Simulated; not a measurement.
**CsLiSO4 (Pnma) (448 atoms): from LDA to hybrid functionals**

What does exact exchange change in CsLiSO4 (Pnma) (448 atoms)?

Program: an electronic-structure code. Level of theory: Kohn-Sham DFT, PBE, PAW (set soft_2), plane waves. Results are calculated unless marked as measured.

## 1. Starting point

The cell holds 448 atoms: 64 Cs, 64 Li, 64 S and 256 O. Its edges and angles: a = 17.617 Å, b = 21.797 Å, c = 18.889 Å, α = 90.0°, β = 90.0°, γ = 90.0°. It derives from CsLiSO4 (Pnma), repeated 2×4×2. CsLiSO4, space group Pnma, structure from the Crystallography Open Database, 2 x 4 x 2 conventional cells; every coordinate displaced by a Gaussian of 0.06 Å.

Before any run, some limits are plain. Only the Γ point is sampled, in a cell whose shortest periodic width is 18 Å. Spin–orbit coupling is left out, which matters for the levels of the heavy elements.

## 2. Plane-wave single point

The first run fixes the reference, at a cutoff of 420 eV.

Input file input.yaml:

```yaml
crystal:
  lattice:
    - [17.617, 0.0, 0.0]
    - [0.0, 21.7972, 0.0]
    - [0.0, 0.0, 18.8888]
  atoms:
    - { symbol: Cs, position: [0.00321, 0.19, 0.35795] }
    - { symbol: Cs, position: [0.25487, 0.0649, 0.09978] }
    - { symbol: Cs, position: [0.00138, 0.0612, 0.14702] }
    - { symbol: Cs, position: [0.25719, 0.18871, 0.39479] }
    - { symbol: Li, position: [0.15531, 0.06087, 0.2871] }
    - { symbol: Li, position: [0.09052, 0.19363, 0.03748] }
    - { symbol: Li, position: [0.34252, 0.18879, 0.21277] }
    - { symbol: Li, position: [0.40538, 0.06755, 0.46052] }
    - { symbol: S, position: [0.09906, 0.0614, 0.45451] }
    - { symbol: S, position: [0.14381, 0.19045, 0.20615] }
    - { symbol: S, position: [0.39765, 0.18588, 0.04737] }
    - { symbol: S, position: [0.3475, 0.06499, 0.29309] }
    - { symbol: O, position: [0.02368, 0.06534, 0.46005] }
    - { symbol: O, position: [0.22857, 0.18441, 0.211] }
    - { symbol: O, position: [0.48342, 0.18451, 0.03982] }
    - { symbol: O, position: [0.27259, 0.0655, 0.29025] }
    - { symbol: O, position: [0.13093, 0.06081, 0.39279] }
    - { symbol: O, position: [0.12407, 0.18713, 0.14421] }
    - { symbol: O, position: [0.36208, 0.1881, 0.10196] }
    - { symbol: O, position: [0.38352, 0.06636, 0.3588] }
    - { symbol: O, position: [0.13036, 0.0067, 0.49352] }
    - { symbol: O, position: [0.12411, 0.24208, 0.24007] }
    - { symbol: O, position: [0.36316, 0.12915, 0.00561] }
    - { symbol: O, position: [0.38043, 0.12148, 0.26484] }
    - { symbol: O, position: [0.36633, 0.24391, 0.0134] }
    - { symbol: O, position: [0.37979, 0.99924, 0.26351] }
    - { symbol: O, position: [0.13191, 0.12005, 0.49095] }
    - { symbol: O, position: [0.12648, 0.13188, 0.23711] }
    - { symbol: Cs, position: [0.0063, 0.18671, 0.85633] }
    - { symbol: Cs, position: [0.24846, 0.06219, 0.59889] }
    - { symbol: Cs, position: [0.00129, 0.06014, 0.64348] }
    - { symbol: Cs, position: [0.25531, 0.18876, 0.89082] }
    [... 410 atom lines left out ...]
    - { symbol: O, position: [0.87281, 0.88055, 0.50898] }
    - { symbol: O, position: [0.87977, 0.87248, 0.76146] }
    - { symbol: O, position: [0.86939, 0.99957, 0.51277] }
    - { symbol: O, position: [0.88281, 0.7545, 0.76176] }
    - { symbol: O, position: [0.63282, 0.87113, 0.98691] }
    - { symbol: O, position: [0.61636, 0.87798, 0.74007] }
kpoints:
  mp_grid: { grid: [1, 1, 1] }
hamiltonian:
  xc: pbe
scf:
  occupations: { method: fixed }
output:
  forces: true
  stress: true
  populations: true
  dos:
    method: { smearing: { sigma: 0.08 } }
    de: 0.1
    projected: { site_lists: { Cs: [Cs], Li: [Li], O: [O], S: [S] } }
  eigenvalues: true
  write_density: true
  write_potential: true
  volumetric_format: npy
```

Started as:

```bash
$ dft run input.yaml --threads 32 --pin off --max-ram 143360MiB --backend cuda --events-out ev --progress --plain --runs-dir out
```

Numbers of over 12 decimals in the logs are rounded to 6 here.

The program printed:

```text
Engine: dft, aarch64-unknown-linux-gnu
Pseudopotentials: kind: paw
Pseudopotential: Cs, paw, valence charge 9, recommended cutoff 420 eV (normal), Cs.paw
Pseudopotential: Li, paw, valence charge 3, recommended cutoff 420 eV (normal), Li.paw
Pseudopotential: S, paw, valence charge 6, recommended cutoff 420 eV (normal), S.paw
Pseudopotential: O, paw, valence charge 6, recommended cutoff 420 eV (normal), O.paw
Functional definition: PBE
  parameter kappa = 0.804
  parameter beta = 0.066725
  exchange = pbe_x(kappa = kappa, mu = beta*pi^2/3)
  correlation = pbe_c(beta = beta)
device memory: the entry about to start is reckoned to put 29.7 GiB on a device that reports 182.5 GiB free
GPU FFT provider: cuFFT
GPU libraries: cuBLAS 13.8.1, cuFFT 12.4.0, cuSOLVER 12.3.2
GPU matrix products: emulated (plane waves: as basis.precision tells), large ones in fixed point in workspaces of 1.00 GiB
Crystal: 448 atoms, lattice volume = 7253.323 Å³
Basis set: ecut = 420 eV, 141881 PW (Γ), exchange–correlation on 240×300×256 points (8 copies of the dense FFT grid, shifted against one another)
Bands: 1792, of which v1, the nominal top of the filled ones, is band 1344 counted from 1 (1343 counted from 0)
Symmetry: 1 space group operations
Space group: P1 (ITA 1), of the structure as read, at distance tolerance 1.9e-4 Å
k-points: 1
Non-local potential: Cs, projectors of the file, l = 0: 3, l = 1: 2, l = 2: 2, l = 3: 2
Non-local potential: Li, projectors of the file, l = 0: 3, l = 1: 2, l = 2: 1
Non-local potential: S, projectors of the file, l = 0: 2, l = 1: 2, l = 2: 2
Non-local potential: O, projectors of the file, l = 0: 2, l = 1: 2, l = 2: 1
PAW form: soft (Blöchl's): semilocal exchange-correlation on the pseudo side does not see the compensation charge
PAW one-centre angular grid: Cs, 194 points (default); XC on 64 Gauss nodes
PAW one-centre angular grid: Li, 110 points (default); XC on 64 Gauss nodes
PAW one-centre angular grid: S, 110 points (default); XC on 64 Gauss nodes
PAW one-centre angular grid: O, 110 points (default); XC on 64 Gauss nodes
Initial density: superposition of atomic densities (neutral atoms: chi_scale 0, normalization atom), corrected by the library's trained network
Initial wavefunctions: pseudopotential atomic-orbital guess
GPU buffer pool allocated for 2304000 grid points (all kernels)
GPU transforms: local potential and band sums: pruned to the plane-wave sphere, on 120×150×125
Functional: x = pbe(κ = 0.804, μ = 0.219515), c = pbe(β = 0.066725)
SCF iter   1: F=—  HF=-579105.427920 eV  |F-HF|=—  |Δ(HF+E_count)|=         —  Δρ=2.57e-3  dr2=4.73e-1  ethr=1.77e-3  ⟨swp⟩=5.0  Hψ=6947  notcnv=0  defer=446
preconditioner: auto → Resta (q_TF=auto, 2.312 Å⁻¹)  ε∞=3.0  [insulator: Δε(μ)=3.645 eV  Ē_g=15.103 eV  n_scr=1520 (ndim 8)  ℏωp=21.5 eV  f_vac=0.092  ε∞_Penn≈3.0]
SCF iter   2: F=—  HF=-579104.674498 eV  |F-HF|=—  |Δ(HF+E_count)|=   7.53e-1  Δρ=1.33e-3  dr2=1.03e-1  ethr=1.76e-5  ⟨swp⟩=2.0  Hψ=3343  notcnv=0  defer=446
SCF iter   3: F=—  HF=-579104.954887 eV  |F-HF|=—  |Δ(HF+E_count)|=   2.80e-1  Δρ=5.49e-4  dr2=2.94e-2  ethr=3.83e-6  ⟨swp⟩=3.0  Hψ=2631  notcnv=0  defer=446
SCF iter   4: F=—  HF=-579104.969537 eV  |F-HF|=—  |Δ(HF+E_count)|=   1.47e-2  Δρ=1.93e-4  dr2=3.45e-3  ethr=1.09e-6  ⟨swp⟩=2.0  Hψ=2563  notcnv=0  defer=446
SCF iter   5: F=—  HF=-579104.963510 eV  |F-HF|=—  |Δ(HF+E_count)|=   6.03e-3  Δρ=1.24e-4  dr2=1.12e-3  ethr=1.28e-7  ⟨swp⟩=3.0  Hψ=2625  notcnv=0  defer=446
SCF iter   6: F=—  HF=-579104.963675 eV  |F-HF|=—  |Δ(HF+E_count)|=   1.65e-4  Δρ=4.12e-5  dr2=1.06e-4  ethr=4.17e-8  ⟨swp⟩=3.0  Hψ=2623  notcnv=0  defer=446
SCF iter   7: F=—  HF=-579104.965109 eV  |F-HF|=—  |Δ(HF+E_count)|=   1.43e-3  Δρ=1.57e-5  dr2=1.64e-5  ethr=3.94e-9  ⟨swp⟩=2.0  Hψ=3066  notcnv=0  defer=446
SCF iter   8: F=—  HF=-579104.963966 eV  |F-HF|=—  |Δ(HF+E_count)|=   1.14e-3  Δρ=9.70e-6  dr2=4.06e-6  ethr=6.09e-10  ⟨swp⟩=3.0  Hψ=2693  notcnv=0  defer=446
SCF iter   9: F=—  HF=-579104.963969 eV  |F-HF|=—  |Δ(HF+E_count)|=   3.05e-6  Δρ=4.02e-6  dr2=7.36e-7  ethr=1.51e-10  ⟨swp⟩=2.0  Hψ=2688  notcnv=0  defer=446
SCF iter  10: F=—  HF=-579104.963970 eV  |F-HF|=—  |Δ(HF+E_count)|=   7.27e-7  Δρ=2.18e-6  dr2=2.79e-7  ethr=2.74e-11  ⟨swp⟩=3.0  Hψ=2694  notcnv=0  defer=446
SCF iter  11: F=-579104.963970 eV  HF=-579104.963970 eV  |F-HF|=2.56e-9  |Δ(HF+E_count)|=   2.21e-8  Δρ=4.62e-7  dr2=1.36e-8  ethr=3.72e-12  ⟨swp⟩=21.0  Hψ=17896  notcnv=0
SCF 1 converged in 11 iterations: F = -579104.963970 eV  dr2 = 1.36e-8
  greatest PAW one-centre occupation: 1.000 electrons in one spin orbital (limit 2), on the Li atom at site 229 (counted from 0), in its partial waves of l = 0
SCF converged after 11 iterations
Free energy (F): -579104.963970 eV
Harris-Foulkes:  -579104.963970 eV  (|F-HF|=2.56e-9)
Internal energy: -579104.963970 eV  (E = F + TS)
E sigma→0 (E₀):  -579104.963970 eV
Fermi energy:    4.708645 eV
--- Per-component energies (eV) ---
  E_band       = -16684.400839
  E_kinetic    = 64282.125711
  E_local      = -179062.040353  (includes V_loc(G=0)·N_el)
  E_nonlocal   = 13940.917940
  E_hartree    = 67663.816825
  E_xc         = -37325.723846
  E_vxc        = -39188.970861  (∫ρ·V_xc dr)
  E_paw        = -404817.905848  (= ΣΔE_a)
  E_vpaw       = -11984.710837  (= ΣTr[D̂ρ^β])
  E_aug_tail   = 0.646687  (compensation charges beyond the density's cutoff)
  E_ewald      = -103786.801088
  E_smearing   = -0.000000  (= −TS)
  E_closure    = 0.000000  (closes the sum)
  Σ components = -579104.963970   (vs F -579104.963970, Δ=0.00e0)
--- Forces (eV/Å), atoms counted from 1 ---
[... 448 lines of forces left out ...]
  max |Σ_I F_I| component: 1.06e-3 eV/Å
--- Stress (GPa, compression-positive) ---
       14.728405      -0.521140      -0.091909
       -0.521139       6.062483       0.613326
       -0.091908       0.613326      21.572516
  P = ⅓ Tr σ = 14.1211 GPa (141.211 kbar)
--- Band table (eV) ---
[... left out ...]
--- Löwdin populations: 448 sites ---
  site symbol       q [e]
[... 448 lines, one an atom, left out ...]
  spilling = 0.015995 (of n_electrons = 2688.000000)
```

Wall time 8.7 s (1 × NVIDIA GB200 with 32 threads of Arm Neoverse V2, shared host); peak memory 3.3 GiB; 31 s of CPU time.

In the SCF lines HF is the Harris–Foulkes energy and dr2 the Hartree energy of the density residual, in eV; the loop may stop once dr2 is under the threshold and the program's other checks hold. Hψ counts applications of the Hamiltonian.

That memory is the host's; the program planned up to 29.7 GiB on the GPU. Forces of this run were stored rounded, and per-atom blocks of the log weren't kept.

Read from the output:

```yaml
free_energy: -579104.9640 eV
free_energy_per_atom: -1292.6450 eV/atom
scf_cycles: 11
pressure: 14.12 GPa
r_m_s_force_component: 5.352 eV/Å
longest_force: 43.38 eV/Å
fermi_energy: 4.709 eV
spacing_of_highest_filled_and_lowest_empty_level: 3.463 eV
spilling_of_the_projection: 0.01599
```

The r.m.s. force component of 5.4 eV/Å and the pressure of 14 GPa set the scale for the differences below.

## 3. Functional HSE06

HSE06 mixes in a quarter of exact exchange at short range, which counters self-interaction, at a higher cost.

This step: Kohn-Sham DFT, HSE06, PAW (set soft_2), plane waves.

input.yaml, as its differences from that of step 2:

```diff
@@ -10,3 +10,3 @@
 hamiltonian:
-  xc: pbe
+  xc: hse06
 scf:
@@ -22,4 +22 @@
   eigenvalues: true
-  write_density: true
-  write_potential: true
-  volumetric_format: npy
```

The program printed:

```text
Warning: output.stress: scf.convergence.dr2_threshold = 1e-7 eV (the SCF's general default) is looser than the 1.6e-9 eV advised for a printed stress (1e-10 eV for each atom of the cell: 448, of which 16 are counted). What an SCF threshold leaves in a stress goes as its square root, and in the free energy as the threshold itself, and one threshold admits the most on a small cell: [...]
Warning: output.stress: scf.exx.energy_threshold = 1e-6 eV is looser than the 1.6e-7 eV advised for a stress under a hybrid functional (1e-8 eV for each atom of the cell: 448, of which 16 are counted). Every SCF of the exchange loop can meet its threshold on dr2 while the loop round them stops early: [...]
[...]
davidson cushion auto → on  (no smearing: the cushion is to keep the highest requested band from converging to the state above it; pin scf.eigensolver.cushion to override)
[...]
Crystal: 448 atoms, lattice volume = 7253.323 Å³
Basis set: ecut = 420 eV, 141881 PW (Γ), exchange–correlation on 240×300×256 points (8 copies of the dense FFT grid, shifted against one another)
Bands: 1792, of which v1, the nominal top of the filled ones, is band 1344 counted from 1 (1343 counted from 0)
Symmetry: 1 space group operations
[...]
k-points: 1
[...]
SCF iter   1: F=—  HF=-579105.219825 eV  |F-HF|=—  |Δ(HF+E_count)|=         —  Δρ=2.62e-3  dr2=5.01e-1  ethr=1.77e-3  ⟨swp⟩=13.0  Hψ=13261  notcnv=0  reapply=1
[...]
SCF iter   2: F=—  HF=-579104.826194 eV  |F-HF|=—  |Δ(HF+E_count)|=   3.94e-1  Δρ=2.01e-3  dr2=2.06e-1  ethr=1.86e-5  ⟨swp⟩=6.0  Hψ=7199  notcnv=0
[...]
SCF iter   5: F=-579105.077610 eV  HF=-579105.077418 eV  |F-HF|=1.93e-4  |Δ(HF+E_count)|=   3.98e-3  Δρ=1.24e-4  dr2=8.94e-4  ethr=3.36e-8  ⟨swp⟩=5.0  Hψ=8913  notcnv=0
SCF 1 stopped early in 5 iterations: F = -579105.077610 eV  dr2 = 8.94e-4
[...]
Exchange kernel: α = 0.2500, screened, ω = 0.2079 Å⁻¹, Wigner–Seitz truncation, v(0) = 1043.9227 eV·Å³, q-mesh 1×1×1, nearest image of the exchange supercell L = 17.62 Å, pair-density grid 90×108×90, without the augmentation charges, whose exchange is taken in its separable form (sized by the pseudopotential files, [...]
Frozen-core exchange: fock
SCF iter   1: F=—  HF=-579427.201029 eV  |F-HF|=—  |Δ(HF+E_count)|=         —  Δρ=6.86e-3  dr2=3.02e0  ethr=3.33e-7  ⟨swp⟩=13.0  Hψ=15455  notcnv=0  reapply=1
[...]
SCF iter   2: F=—  HF=-579426.274694 eV  |F-HF|=—  |Δ(HF+E_count)|=   9.26e-1  Δρ=3.75e-3  dr2=4.56e-1  ethr=3.33e-7  ⟨swp⟩=7.0  Hψ=9626  notcnv=0
[...]
SCF iter   7: F=-579426.990698 eV  HF=-579426.990825 eV  |F-HF|=1.27e-4  |Δ(HF+E_count)|=   2.15e-3  Δρ=6.78e-5  dr2=2.90e-4  ethr=7.29e-8  ⟨swp⟩=4.0  Hψ=6078  notcnv=0
SCF 2 stopped early in 7 iterations: F = -579426.990698 eV  dr2 = 2.90e-4
  Residual-converged pass: ⟨swp⟩=4.0  Hψ=5613  notcnv=0  max |occ|·‖R‖ = 4.8e-6 eV (tolerance 6.7e-6 eV)  dr2=2.92e-4  dr2_onsite=1.23e-5  max |Δocc| = 0.0e0
hybrid outer 1: dexx = +9.584e-1 eV, tail = 1.34e-3 eV
[...]
Frozen-core exchange: fock
SCF iter   1: F=—  HF=-579426.980074 eV  |F-HF|=—  |Δ(HF+E_count)|=         —  Δρ=6.87e-5  dr2=2.35e-4  ethr=2.49e-7  ⟨swp⟩=8.0  Hψ=5097  notcnv=0
[...]
SCF iter   7: F=-579426.980028 eV  HF=-579426.980028 eV  |F-HF|=1.28e-9  |Δ(HF+E_count)|=   2.68e-9  Δρ=1.95e-7  dr2=3.58e-9  ethr=3.85e-11 (applied; sched 1.00e-12)  ⟨swp⟩=2.0  Hψ=3947  notcnv=0
SCF 3 converged in 7 iterations: F = -579426.980028 eV  dr2 = 3.58e-9
[...]
hybrid outer 2: dexx = +2.504e-5 eV, tail = 1.53e-7 eV, Δε = 3.69e-3 eV (about 4.58e-5 eV left of the loop's levels), ΔF = 1.79e-2 eV/Å (tail 1.06e-3)
[...]
Frozen-core exchange: fock
SCF iter   1: F=—  HF=-579426.980029 eV  |F-HF|=—  |Δ(HF+E_count)|=         —  Δρ=8.77e-7  dr2=1.94e-8  ethr=2.85e-11  ⟨swp⟩=13.0  Hψ=9068  notcnv=0  reapply=2
SCF iter   2: F=-579426.980029 eV  HF=-579426.980029 eV  |F-HF|=4.66e-10  |Δ(HF+E_count)|=   5.01e-9  Δρ=1.80e-7  dr2=1.23e-9  ethr=3.85e-11 (applied; sched 1.00e-12)  ⟨swp⟩=2.0  Hψ=3947  notcnv=0
SCF 4 converged in 2 iterations: F = -579426.980029 eV  dr2 = 1.23e-9
[...]
hybrid SCF converged: 3 outer / 16 inner (+5 warm-up), last move |dexx| = 4.27e-9 eV, tail = 2.67e-9 eV
Stability not checked: this state was not tested for a lower state beside it, because the functional holds exact exchange (a hybrid, or Hartree-Fock), whose exchange loop this test does not read (fock_operator; see scf.lower_state_search)
Free energy (F): -579426.980029 eV
Frozen-core exchange: fock
[...]
Internal energy: -579426.980029 eV  (E = F + TS)
E sigma→0 (E₀):  -579426.980029 eV
Fermi energy:    3.487820 eV
[...]
Σ components = -579426.980029   (vs F -579426.980029, Δ=0.00e0)
--- Forces (eV/Å), atoms counted from 1 ---
[... 448 lines of forces left out ...]
  max |Σ_I F_I| component: 2.58e-4 eV/Å
--- Stress (GPa, compression-positive) ---
       10.900924      -0.481459      -0.099517
       -0.481458       2.006802       0.543302
       -0.099516       0.543302      18.597043
  P = ⅓ Tr σ = 10.5016 GPa (105.016 kbar)
--- Band table (eV) ---
[... left out ...]
--- Löwdin populations: 448 sites ---
  site symbol       q [e]
[... 448 lines, one an atom, left out ...]
  spilling = 0.015789 (of n_electrons = 2688.000000)
```

It took 5.6 min on 1 × NVIDIA GB200 with 32 threads; peak memory 63 GiB.

That memory is the host's.

The program notes that the exchange threshold is loose for the stress and the SCF threshold is loose for the stress.

Forces differ from the reference by 481 meV/Å r.m.s., 9.0 % of their size; the pressure by -3.6 GPa and the gap by +1.7 eV. It took 5.6 min and 21 cycles; the reference's time can't be set against it, since the two runs asked for unlike analyses.

Read from the output:

| Item | Value |
| --- | --- |
| free energy | -579426.9800 eV |
| free energy per atom | -1293.3638 eV/atom |
| SCF cycles | 21 |
| pressure | 10.5 GPa |
| r.m.s. force component | 5.195 eV/Å |
| longest force | 42.39 eV/Å |
| Fermi energy | 3.488 eV |
| gap (highest filled to lowest empty level) | 5.19 eV |
| spilling of the projection | 0.01579 |

Length of the force by element:

| element | coordination | atoms | mean length of the force (eV/Å) | spread | least | most |
| --- | --- | --- | --- | --- | --- | --- |
| Cs | all | 64 | 0.286 | 0.122 | 0.0424 | 0.570 |
| Li | all | 64 | 0.843 | 0.477 | 0.0586 | 2.78 |
| O | all | 256 | 6.16 | 6.49 | 0.829 | 42.4 |
| S | all | 64 | 13.5 | 8.00 | 2.70 | 39.8 |

Löwdin charges by element (they lack the spilled electrons, 0.095 e an atom on average):

| element | coordination | atoms | mean charge (e) | spread | least | most |
| --- | --- | --- | --- | --- | --- | --- |
| Cs | all | 64 | 0.900 | 0.0025 | 0.895 | 0.905 |
| Li | all | 64 | 0.730 | 0.0036 | 0.720 | 0.743 |
| O | all | 256 | -0.897 | 0.0453 | -1.02 | -0.779 |
| S | all | 64 | 2.62 | 0.0721 | 2.45 | 2.78 |

States in the cell by windows of 1 eV, zero at the Fermi level; some projections on atomic orbitals stand beside the total:

| from (eV) | to (eV) | total | O p | Cs p | O s |
| --- | --- | --- | --- | --- | --- |
| -14 | -12 | 0.0 | 0.0 | 0.0 | 0.0 |
| -12 | -11 | 4.4 | 2.0 | 0.1 | 1.6 |
| -11 | -10 | 94.5 | 44.0 | 2.0 | 32.6 |
| -10 | -9 | 33.3 | 16.6 | 1.1 | 10.5 |
| -9 | -8 | 245.1 | 121.6 | 58.9 | 27.8 |
| -8 | -7 | 464.7 | 132.7 | 263.6 | 31.8 |
| -7 | -6 | 54.1 | 11.8 | 36.1 | 2.8 |
| -6 | -5 | 93.9 | 84.4 | 3.4 | 0.8 |
| -5 | -4 | 288.8 | 260.9 | 8.4 | 1.4 |
| -4 | -3 | 225.3 | 205.3 | 5.7 | 0.8 |
| -3 | -2 | 107.5 | 103.3 | 0.9 | 0.3 |
| -2 | -1 | 227.7 | 222.5 | 0.7 | 0.5 |
| -1 | 0 | 79.3 | 77.5 | 0.2 | 0.2 |
| 0 | 1 | 1.3 | 1.3 | 0.0 | 0.0 |
| 1 | 5 | 0.0 | 0.0 | 0.0 | 0.0 |

The curve was stored every 0.10 eV, coarse against its broadening of 0.08 eV, so these counts are rough.

With fixed occupations the program's Fermi level is the highest filled level; weight inside the gap is the broadening of levels at its edges.

Between -26 and -14 eV lie 517 more states.

The stored curve holds about 2437 of the 2688 electrons; the rest, give or take the few that broadening carries across the Fermi level, lie in deeper levels below its range.

Not all projections were asked for or kept, so they needn't add up to the total.

The levels nearest the highest filled one (over half full), pooled over k-points and spins:

| level less the highest filled one (eV) | occupation |
| --- | --- |
| -0.484 | 2 |
| -0.415 | 2 |
| -0.331 | 2 |
| -0.261 | 2 |
| -0.112 | 2 |
| 0 | 2 |
| 5.19 | 0 |
| 5.36 | 0 |
| 5.57 | 0 |
| 5.62 | 0 |
| 5.78 | 0 |
| 5.80 | 0 |

[end of part 1 of 3]

[Logs are printed without paths, hosts, clocks, repeated set-up lines and the standing remarks that a program may print on its own settings, such as how far it seeks lower states.]

[Hosts, paths, dates, database ids (printed as entryN), source tags and the programs' standing remarks are cut or masked in the printed files.]
